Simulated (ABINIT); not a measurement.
## Au (Gold): heat capacity C_V against temperature, fitted and tested on a withheld row

The database entry behind the starting cell differs from later determinations by our own check (0.1 to 0.3 % short, probably kX units), so it need not match the best structure at ambient conditions.

System: Au (Gold), 1 Au in the cell, space group Fm-3m. Cell as run: a = 2.885, b = 2.885, c = 2.885 Å, angles 60.0, 60.0, 60.0°, 1 atoms. From the study “Au (Gold): phonons and their coupling to the electrons”.

Method: DFT PBEsol, scalar-relativistic, plane waves, PseudoDojo norm-conserving pseudopotentials (ABINIT 10.8.3). Settings shared by all rows: cutoff 32 Ha, 12×12×12 k-mesh, nonlocal form Legendre, Gaussian occupations, smearing width 0.01 Ha, 4×4×4 q-mesh, DOS mesh 19×19×19. These meshes don't fix the electron-phonon coupling of Au (Gold): λ on the q mesh runs from 0.16 to 0.19 with the way of summing, weak coupling throughout. The base run prints -1.6 GPa, mostly the error of a finite basis; the relaxation, with a smoothed and higher cutoff, had brought the cell to rest. An error of this size shows a cutoff that is short for these files. These are harmonic frequencies at zero temperature: anharmonic shifts and linewidths and thermal expansion are left out. Spin-orbit coupling is left out, which can matter for the heavy elements here.

Harmonic thermodynamic functions per atom, summed over the density of states scaled to three modes an atom; melting is ignored.

The table, with one value held back:

```tsv
temperature (K)	heat capacity C_V (J/mol-atom/K)
0	0.00
50	14.92
100	21.50
200	24.00
300	?
400	24.70
500	24.79
600	24.84
700	24.86
800	24.88
900	24.90
1000	24.90
```

Q: Choose a law, fit it, and give the withheld heat capacity C_V (temperature = 300 K).

**Law.** At high temperature the harmonic heat capacity approaches 3R as C_V = 3R (1 − Θ²/20T² + b/T⁴), a parabola in 1/T², with Θ the second-moment Debye temperature. Only rows above 0.85 × 3R are used. In symbols, C_V = c0 + c1 w + c2 w², w = 10⁴/T², with heat capacity C_V in J/mol-atom/K.

**Fit.** Least squares on 9 rows gives c0 = 24.9427, c1 = -3.88 and c2 = 0.43733.

```tsv
temperature (K)	w	computed	fit	computed − fit
100	1	21.50	21.500	0.000
200	0.25	24.00	24.000	0.000
400	0.0625	24.70	24.702	-0.002
500	0.04	24.79	24.788	0.002
600	0.027778	24.84	24.835	0.005
700	0.020408	24.86	24.864	-0.004
800	0.015625	24.88	24.882	-0.002
900	0.012346	24.90	24.895	0.005
1000	0.01	24.90	24.904	-0.004
```

The intercept, 24.94, stands against 3R = 24.94 J/(mol K). From the linear term, Θ = √(−20 × 10⁴ c1 / c0) = 176 K.

**Prediction.** At temperature = 300 K, w = 0.11111, so the law predicts 24.517 J/mol-atom/K. The computed value is 24.52 J/mol-atom/K, within one unit of its last digit of the prediction. The row lies between fitted rows, so this is an interpolation. The miss is of the size of the rounding of the printed values.

Wall times in the study that this comes from, which may hold more runs than are used here (ABINIT, PBEsol, Au, 1 atom, k-mesh 12×12×12, cutoff 32 Ha), on shared hosts:

| run | q-mesh | hardware | wall time |
| --- | --- | --- | --- |
| single point | – | 8 MPI ranks of Arm Neoverse V1 | 7.4 s |
| phonons by linear response | 4×4×4 | 8 MPI ranks of Arm Neoverse V1 | 25 min |
| phonon density of states | 4×4×4 | 1 thread of Arm Neoverse V1 | 0.63 s |

Each time is that of one step. Some steps read the files of earlier runs, which need not all be listed here.

[Host names and launcher messages were left out of these logs when they were recorded.]

[Logs are printed without paths, hosts, clocks, repeated set-up lines and the standing remarks that a program may print on its own settings, such as how far it seeks lower states.]

[Hosts, paths, dates, database ids (printed as entryN), source tags and the programs' standing remarks are cut or masked in the printed files.]
